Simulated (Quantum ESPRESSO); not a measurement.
# The (100) face of fcc Al (8-atom slab): surface electronic structure, part 2 of 5

Aim: the bands that angle-resolved photoemission would see on the (100) face of fcc Al (8-atom slab), and the vacuum level.

What experiments report for this system:
- Work function, clean Al(100): 4.41 eV (quoted literature experimental value). Quoted in “Microstructure, Corrosion and Mechanical Properties of TiC Particles/Al-5Mg Composite Fillers for Tungsten Arc Welding of 5083 Aluminum Alloy”, 2019, pmc:6766326.
- Band energy, surface-state band bottom at Gamma-bar, energy below Fermi level: 2.76 eV (angle-resolved UPS (He I); sputtered and annealed clean single-crystal surface; Band bottom from a parabolic fit to the photoemission dispersion; Table II credits the experimental values to ref. 10). Quoted in “Theoretical analysis of the electronic structure of the stable and metastable c(2x2) phases of Na on Al(001): Comparison with angle-resolved ultra-violet photoemission spectra”, 1998, arxiv:cond-mat/9808012.

Quantum ESPRESSO 7.5; DFT, PBEsol, plane waves, ultrasoft GBRV pseudopotentials, scalar-relativistic.

So far: Set-up; Relaxation.

### 3. Self-consistent run

The self-consistent run comes first.

scf.in

```
&control
  calculation = 'scf'
  prefix = 'pes'
  outdir = './tmp'
  pseudo_dir = './pp'
  tprnfor = .true.
/
&system
  ibrav = 0
  nat = 8
  ntyp = 1
  ecutwfc = 40.0
  ecutrho = 200.0
  occupations = 'smearing'
  nbnd = 21
  smearing = 'fd'
  degauss = 0.00367
/
&electrons
  conv_thr = 4.8e-08
  mixing_beta = 0.3
  electron_maxstep = 120
  mixing_mode = 'local-TF'
/
ATOMIC_SPECIES
Al 26.9815 al_pbesol_v1.uspp.F.UPF
CELL_PARAMETERS angstrom
 2.863506460 0.000000000 0.000000000
 -2.863506460 2.863506460 0.000000000
 0.000000000 0.000000000 30.173632390
ATOMIC_POSITIONS crystal
Al 1.000000000 1.000000000 0.732676920
Al 1.000000000 0.500000000 0.665485640
Al 1.000000000 1.000000000 0.599071050
Al 1.000000000 0.500000000 0.533552550
Al 1.000000000 1.000000000 0.466447450
Al 1.000000000 0.500000000 0.400928950
Al 1.000000000 1.000000000 0.334514360
Al 1.000000000 0.500000000 0.267323080
K_POINTS automatic
18 18 1 0 0 0
```

Command:

```console
$ OMP_NUM_THREADS=1 mpirun -n 4 pw.x -nk 4 -in scf.in > scf.out
```

The program printed:

```text
[banner, memory and clock lines left out]
Program PWSCF v.7.5 starts

          URL

     Message from routine setup:
     using ibrav=0 with symmetry is DISCOURAGED, use correct ibrav instead

     G-vector sticks info

     bravais-lattice index     =            0
     lattice parameter (alat)  =       5.4112  a.u.
     unit-cell volume          =    1669.6311 (a.u.)^3
     number of atoms/cell      =            8
     number of atomic types    =            1
     number of electrons       =        24.00
     number of Kohn-Sham states=           21
     kinetic-energy cutoff     =      40.0000  Ry
     charge density cutoff     =     200.0000  Ry
     scf convergence threshold =      4.8E-08
     mixing beta               =       0.3000
     number of iterations used =            8  local-TF  mixing
     Exchange-correlation= SLA  PW   PSX  PSC
                           (   1   4  10   8   0   0   0)

     celldm(1)=   5.411243  celldm(2)=   0.000000  celldm(3)=   0.000000
     celldm(4)=   0.000000  celldm(5)=   0.000000  celldm(6)=   0.000000

     crystal axes: (cart. coord. in units of alat)
               a(1) = (   1.000000   0.000000   0.000000 )
               a(2) = (  -1.000000   1.000000   0.000000 )
               a(3) = (   0.000000   0.000000  10.537302 )

     reciprocal axes: (cart. coord. in units 2 pi/alat)
               b(1) = (  1.000000  1.000000 -0.000000 )
               b(2) = (  0.000000  1.000000  0.000000 )
               b(3) = (  0.000000 -0.000000  0.094901 )

     PseudoPot. # 1 for Al read from file:
     ./pp/al_pbesol_v1.uspp.F.UPF
     Pseudo is Ultrasoft + core correction, Zval =  3.0
     Generated by new atomic code, or converted to UPF format
     Using radial grid of  893 points,  3 beta functions with:
                l(1) =   0
                l(2) =   1
                l(3) =   2
     Q(r) pseudized with  8 coefficients,  rinner =    0.900   0.900   0.900
                                                       0.900   0.900

     atomic species   valence    mass     pseudopotential
     Al                3.00    26.98150     Al( 1.00)

     16 Sym. Ops., with inversion, found ( 8 have fractional translation)

   Cartesian axes

     site n.     atom                  positions (alat units)
         1        Al     tau(   1) = (   0.0000000   1.0000000   7.7204380  )
         2        Al     tau(   2) = (   0.5000000   0.5000000   7.0124232  )
         3        Al     tau(   3) = (   0.0000000   1.0000000   6.3125926  )
         4        Al     tau(   4) = (   0.5000000   0.5000000   5.6222044  )
         5        Al     tau(   5) = (   0.0000000   1.0000000   4.9150977  )
         6        Al     tau(   6) = (   0.5000000   0.5000000   4.2247094  )
         7        Al     tau(   7) = (   0.0000000   1.0000000   3.5248788  )
         8        Al     tau(   8) = (   0.5000000   0.5000000   2.8168640  )

     number of k points=    55  Fermi-Dirac smearing, width (Ry)=  0.0037
                       cart. coord. in units 2pi/alat
        k(    1) = (   0.0000000   0.0000000   0.0000000), wk =   0.0061728
        k(    2) = (   0.0000000   0.0555556   0.0000000), wk =   0.0246914
        k(    3) = (   0.0000000   0.1111111   0.0000000), wk =   0.0246914
        k(    4) = (   0.0000000   0.1666667   0.0000000), wk =   0.0246914
        k(    5) = (   0.0000000   0.2222222   0.0000000), wk =   0.0246914
        k(    6) = (   0.0000000   0.2777778   0.0000000), wk =   0.0246914
        k(    7) = (   0.0000000   0.3333333   0.0000000), wk =   0.0246914
        k(    8) = (   0.0000000   0.3888889   0.0000000), wk =   0.0246914
        k(    9) = (   0.0000000   0.4444444   0.0000000), wk =   0.0246914
        k(   10) = (   0.0000000  -0.5000000   0.0000000), wk =   0.0123457
        k(   11) = (   0.0555556   0.0555556   0.0000000), wk =   0.0246914
        k(   12) = (   0.0555556   0.1111111   0.0000000), wk =   0.0493827
        k(   13) = (   0.0555556   0.1666667   0.0000000), wk =   0.0493827
        k(   14) = (   0.0555556   0.2222222   0.0000000), wk =   0.0493827
        k(   15) = (   0.0555556   0.2777778   0.0000000), wk =   0.0493827
        k(   16) = (   0.0555556   0.3333333   0.0000000), wk =   0.0493827
[...]
k(   48) = (   0.3333333   0.4444444   0.0000000), wk =   0.0493827
        k(   49) = (   0.3333333   0.5000000   0.0000000), wk =   0.0246914
        k(   50) = (   0.3888889   0.3888889   0.0000000), wk =   0.0246914
        k(   51) = (   0.3888889   0.4444444   0.0000000), wk =   0.0493827
        k(   52) = (   0.3888889   0.5000000   0.0000000), wk =   0.0246914
        k(   53) = (   0.4444444   0.4444444   0.0000000), wk =   0.0246914
        k(   54) = (   0.4444444   0.5000000   0.0000000), wk =   0.0246914
        k(   55) = (  -0.5000000  -0.5000000   0.0000000), wk =   0.0061728

     Dense  grid:    79761 G-vectors     FFT dimensions: (  25,  36, 270)

     Smooth grid:    57113 G-vectors     FFT dimensions: (  24,  32, 240)

     Initial potential from superposition of free atoms

     starting charge      23.9812, renormalised to      24.0000

     negative rho (up, down):  1.594E-04 0.000E+00
     Starting wfcs are   32 randomized atomic wfcs

     per-process dynamical memory:    90.3 Mb

     Self-consistent Calculation

     iteration #  1     ecut=    40.00 Ry     beta= 0.30
     Davidson diagonalization with overlap
     ethr =  1.00E-02,  avg # of iterations =  3.3

     negative rho (up, down):  8.251E-06 0.000E+00

     total energy              =     -53.26489190 Ry
     estimated scf accuracy    <       0.89700132 Ry

     iteration #  2     ecut=    40.00 Ry     beta= 0.30
     Davidson diagonalization with overlap
     ethr =  3.74E-03,  avg # of iterations =  1.0

     total energy              =     -53.21194908 Ry
     estimated scf accuracy    <       0.53066508 Ry

     iteration #  3     ecut=    40.00 Ry     beta= 0.30
     Davidson diagonalization with overlap
     ethr =  2.21E-03,  avg # of iterations =  1.0

     total energy              =     -53.23363092 Ry
     estimated scf accuracy    <       0.01320591 Ry

     iteration #  4     ecut=    40.00 Ry     beta= 0.30
     Davidson diagonalization with overlap
     ethr =  5.50E-05,  avg # of iterations =  7.5

     negative rho (up, down):  2.738E-04 0.000E+00

     total energy              =     -53.23233996 Ry
     estimated scf accuracy    <       0.01098628 Ry

     iteration #  5     ecut=    40.00 Ry     beta= 0.30
     Davidson diagonalization with overlap
     ethr =  4.58E-05,  avg # of iterations =  2.3
[...]
estimated scf accuracy    <       0.00000193 Ry

     iteration # 15     ecut=    40.00 Ry     beta= 0.30
     Davidson diagonalization with overlap
     ethr =  8.05E-09,  avg # of iterations =  1.0

     negative rho (up, down):  2.364E-04 0.000E+00

     total energy              =     -53.23126255 Ry
     estimated scf accuracy    <       0.00000176 Ry

     iteration # 16     ecut=    40.00 Ry     beta= 0.30
     Davidson diagonalization with overlap
     ethr =  7.34E-09,  avg # of iterations =  2.3

     negative rho (up, down):  2.133E-04 0.000E+00

     total energy              =     -53.23126253 Ry
     estimated scf accuracy    <       0.00000167 Ry

     iteration # 17     ecut=    40.00 Ry     beta= 0.30
     Davidson diagonalization with overlap
     ethr =  6.96E-09,  avg # of iterations =  1.5

     negative rho (up, down):  2.130E-04 0.000E+00

     total energy              =     -53.23126271 Ry
     estimated scf accuracy    <       0.00000005 Ry

     iteration # 18     ecut=    40.00 Ry     beta= 0.30
     Davidson diagonalization with overlap
     ethr =  2.22E-10,  avg # of iterations =  2.3

     negative rho (up, down):  2.188E-04 0.000E+00

     total energy              =     -53.23126260 Ry
     estimated scf accuracy    <       0.00000007 Ry

     iteration # 19     ecut=    40.00 Ry     beta= 0.30
     Davidson diagonalization with overlap
     ethr =  2.22E-10,  avg # of iterations =  2.0

     negative rho (up, down):  2.158E-04 0.000E+00

     End of self-consistent calculation

          k = 0.0000 0.0000 0.0000 (  7211 PWs)   bands (ev):

    -8.8483  -8.4404  -7.7511  -6.8996  -5.7443  -4.4430  -2.9012  -1.1259
    -0.0482   2.4109   4.1772   5.6139   6.2259   7.1687   7.1725   7.5652
     7.7688   7.7688   7.9586   8.1226   8.1226

          k = 0.0000 0.0556 0.0000 (  7201 PWs)   bands (ev):

    -8.7927  -8.3849  -7.6958  -6.8445  -5.6896  -4.3887  -2.8473  -1.0725
     0.0037   2.4622   4.2269   5.6652   6.2413   6.2776   6.6186   7.1684
     7.2289   7.3065   7.8165   8.0153   8.1703

          k = 0.0000 0.1111 0.0000 (  7183 PWs)   bands (ev):

    -8.6257  -8.2183  -7.5298  -6.6794  -5.5254  -4.2258  -2.6858  -0.9123
     0.1593   2.6119   4.3546   4.7138   5.1090   5.6525   5.8892   6.4510
     6.4901   7.3793   7.3959   7.5860   7.9595

          k = 0.0000 0.1667 0.0000 (  7177 PWs)   bands (ev):

    -8.3479  -7.9411  -7.2535  -6.4045  -5.2523  -3.9547  -2.4172  -0.6464
     0.4182   2.7787   3.2846   3.5144   4.1844   4.6737   4.9955   6.0271
     6.1521   6.7282   7.2833   7.6607   7.6700

          k = 0.0000 0.2222 0.0000 (  7159 PWs)   bands (ev):

    -7.9597  -7.5537  -6.8675  -6.0205  -4.8707  -3.5761  -2.0425  -0.2784
     0.7791   1.6701   2.0636   2.7163   3.2980   3.5190   4.6237   5.0344
     5.8651   6.4856   7.1193   7.3106   8.0540

          k = 0.0000 0.2778 0.0000 (  7153 PWs)   bands (ev):

    -7.4619  -7.0570  -6.3727  -5.5282  -4.3816  -3.0910  -1.5635   0.1015
     0.3833   0.6758   1.2362   1.3336   2.1463   3.2303   3.7696   4.4731
     5.5288   5.9713   6.9742   7.5975   7.7652

          k = 0.0000 0.3333 0.0000 (  7135 PWs)   bands (ev):

    -6.8556  -6.4521  -5.7699  -4.9287  -3.7862  -2.5016  -1.0380  -1.0026
    -0.6073   0.0261   0.7914   0.8333   1.8093   1.9641   3.2168   4.2649
     4.7707   5.9998   6.5936   7.3763   7.6618

          k = 0.0000 0.3889 0.0000 (  7131 PWs)   bands (ev):

    -6.1421  -5.7402  -5.0607  -4.2237  -3.0879  -2.2583  -1.8563  -1.8058
    -1.1783  -0.3982  -0.2505   0.7275   1.4970   1.9616   2.5349   3.5097
     5.0040   5.2859   6.3255   6.8209   8.2686

          k = 0.0000 0.4444 0.0000 (  7135 PWs)   bands (ev):

[...]
4.2970   5.1214   5.9090   7.3997   7.8872

          k = 0.0000-0.5000 0.0000 (  7130 PWs)   bands (ev):

[...]
4.2704   4.2704   6.6965   6.6965   8.4943

          k = 0.0556 0.0556 0.0000 (  7191 PWs)   bands (ev):

[...]
7.0712   7.2523   7.2578   7.4696   7.7092

          k = 0.0556 0.1111 0.0000 (  7186 PWs)   bands (ev):

[...]
6.5012   6.9157   7.2585   7.4013   7.4822

          k = 0.0556 0.1667 0.0000 (  7184 PWs)   bands (ev):

[...]
6.1917   6.7779   7.1089   7.3074   7.4665

          k = 0.0556 0.2222 0.0000 (  7176 PWs)   bands (ev):

[...]
5.9053   6.5333   7.1686   7.3490   7.4417

          k = 0.0556 0.2778 0.0000 (  7157 PWs)   bands (ev):

[...]
5.5740   6.0166   7.0217   7.6484   7.8013

          k = 0.0556 0.3333 0.0000 (  7152 PWs)   bands (ev):

[...]
4.8185   6.0463   6.6379   7.4253   7.7090

          k = 0.0556 0.3889 0.0000 (  7125 PWs)   bands (ev):

[...]
k = 0.3333 0.3889 0.0000 (  7098 PWs)   bands (ev):

[...]
k = 0.3333 0.4444 0.0000 (  7098 PWs)   bands (ev):

[...]
3.9751   4.3072   4.3294   4.3997   4.7747

          k = 0.3333 0.5000 0.0000 (  7102 PWs)   bands (ev):

[...]
3.8275   3.8275   4.4268   4.4268   4.9481

          k = 0.3889 0.3889 0.0000 (  7098 PWs)   bands (ev):

[...]
3.8577   3.8625   4.2237   4.2515   4.7010

          k = 0.3889 0.4444 0.0000 (  7074 PWs)   bands (ev):

[...]
3.2596   3.3509   3.5478   4.2594   4.3351

          k = 0.3889 0.5000 0.0000 (  7090 PWs)   bands (ev):

    -1.8255  -1.8255  -1.4370  -1.4370  -0.7793  -0.7793   0.0378   0.0378
     1.1442   1.1442   2.2029   2.2029   2.3913   2.3913   2.6113   2.6113
     3.2791   3.2792   3.8749   3.8749   4.1204

          k = 0.4444 0.4444 0.0000 (  7062 PWs)   bands (ev):

    -1.9313  -1.5418  -0.8818  -0.5684  -0.1888  -0.0770   0.4586   0.7769
     0.9700   1.2398   1.2447   1.8094   2.1180   2.3338   2.3381   2.4979
     2.6406   3.2343   3.5551   3.6930   3.7684

          k = 0.4444 0.5000 0.0000 (  7060 PWs)   bands (ev):

    -1.1188  -1.1188  -0.7342  -0.7342  -0.0814  -0.0814   0.7176   0.7176
     1.2181   1.2181   1.5783   1.5783   1.8449   1.8449   2.2453   2.2453
     3.0633   3.0633   3.1372   3.1372   4.2558

          k =-0.5000-0.5000 0.0000 (  7048 PWs)   bands (ev):

    -0.6716  -0.6716  -0.2920  -0.2920   0.3555   0.3555   0.6700   0.6700
     1.0573   1.0573   1.1417   1.1417   1.6939   1.6939   2.2352   2.2352
     2.6140   2.6140   3.4526   3.4526   3.7667

     the Fermi energy is     2.2164 ev

!    total energy              =     -53.23126265 Ry
     estimated scf accuracy    <          3.6E-09 Ry
     smearing contrib. (-TS)   =      -0.00224496 Ry
     internal energy E=F+TS    =     -53.22901769 Ry

     The total energy is F=E-TS. E is the sum of the following terms:
     one-electron contribution =    -492.86761263 Ry
     hartree contribution      =     253.48037837 Ry
     xc contribution           =     -33.79862799 Ry
     ewald contribution        =     219.95684455 Ry

     convergence has been achieved in  19 iterations

     negative rho (up, down):  2.158E-04 0.000E+00

     Forces acting on atoms (cartesian axes, Ry/au):

     atom    1 type  1   force =     0.00000000    0.00000000   -0.00212789
     atom    2 type  1   force =     0.00000000    0.00000000    0.00020253
     atom    3 type  1   force =     0.00000000    0.00000000    0.00147169
     atom    4 type  1   force =     0.00000000    0.00000000   -0.00718107
     atom    5 type  1   force =     0.00000000    0.00000000    0.00718107
     atom    6 type  1   force =     0.00000000    0.00000000   -0.00147169
     atom    7 type  1   force =     0.00000000    0.00000000   -0.00020253
     atom    8 type  1   force =     0.00000000   -0.00000000    0.00212789

     Total force =     0.010798     Total SCF correction =     0.000051

     XML data file, charge density, pseudopotentials, collected wavefunctions

                                        0.00s GPU  (    1258 calls)
```

It took 92 s on 4 MPI ranks of Arm Neoverse V1, shared host.

This step gave:

| Item | Value |
| --- | --- |
| free energy | -724.2482 eV |
| Fermi energy | 2.216 eV |

### 4. Planar potential and vacuum level

pp.x writes the bare plus Hartree potential and average.x takes its planar mean, whose flat part in the vacuum is the vacuum level.

pp.in

```
&inputpp
  prefix = 'pes'
  outdir = './tmp'
  filplot = 'v.dat'
  plot_num = 11
/
```

average.in

```
1
v.dat
1.0
400
3
3.779
```

Command:

```console
$ OMP_NUM_THREADS=1 pp.x -in pp.in > pp.out
$ OMP_NUM_THREADS=1 average.x < average.in > average.out
```

The program printed:

```text
[banner, memory and clock lines left out]
Program POST-PROC v.7.5 starts

          URL

     ./tmp/pes.save/

     IMPORTANT: XC functional enforced from input :
     Exchange-correlation= PBESOL
                           (   1   4  10   8   0   0   0)
     Any further DFT definition will be discarded
     Please, verify this is what you really want

     G-vector sticks info

     negative rho (up, down):  2.158E-04 0.000E+00

     Calling punch_plot, plot_num =  11
     Writing data to file  v.dat
     Message from routine chdens:
     namelist plot not found or invalid, exiting
```

Wall time 1.5 s (1 MPI rank).

This step gave:

```
work function, upper face : 4.299 eV
work function, lower face : 4.299 eV
```

The planar mean, electrostatic potential oscillates, so the rows of the table below give means over windows of 2.04 Å about each position, cut where the curve ends. Its maxima inside the range that stand out by 2 % of the span (Å: eV): 9.1: -1.93, 11.1: -2.06, 13.1: -2.28, 15.1: -1.89, 17.1: -2.28, 19.1: -2.06, 21.1: -1.93. Its minima: 8.1: -11.4, 10.1: -11.6, 12.1: -11.6, 14.1: -11.6, 16.1: -11.6, 18.1: -11.6, 20.1: -11.6, 22.1: -11.4.

From the Fermi level. The planar mean, electrostatic potential by z; means over each step:

| z (Å) | planar mean, electrostatic potential (eV) |
| --- | --- |
| 1.02 | 4.30 |
| 3.06 | 4.30 |
| 5.10 | 4.23 |
| 7.14 | -2.09 |
| 9.18 | -6.59 |
| 11.22 | -6.76 |
| 13.26 | -6.93 |
| 15.30 | -6.61 |
| 17.34 | -6.90 |
| 19.38 | -6.73 |
| 21.42 | -6.53 |
| 23.46 | 0.983 |
| 25.50 | 4.28 |
| 27.54 | 4.30 |
| 29.58 | 4.30 |

(Continued in part 3 of 5.)

[Logs are printed without paths, hosts, clocks, repeated set-up lines and the standing remarks that a program may print on its own settings, such as how far it seeks lower states.]

[Hosts, paths, dates, database ids (printed as entryN), source tags and the programs' standing remarks are cut or masked in the printed files.]

[Maps of the electrostatic potential energy from the unnamed code leave out the sawtooth potential of an applied field or a dipole correction, so their vacuum need not be flat; work functions include it.]
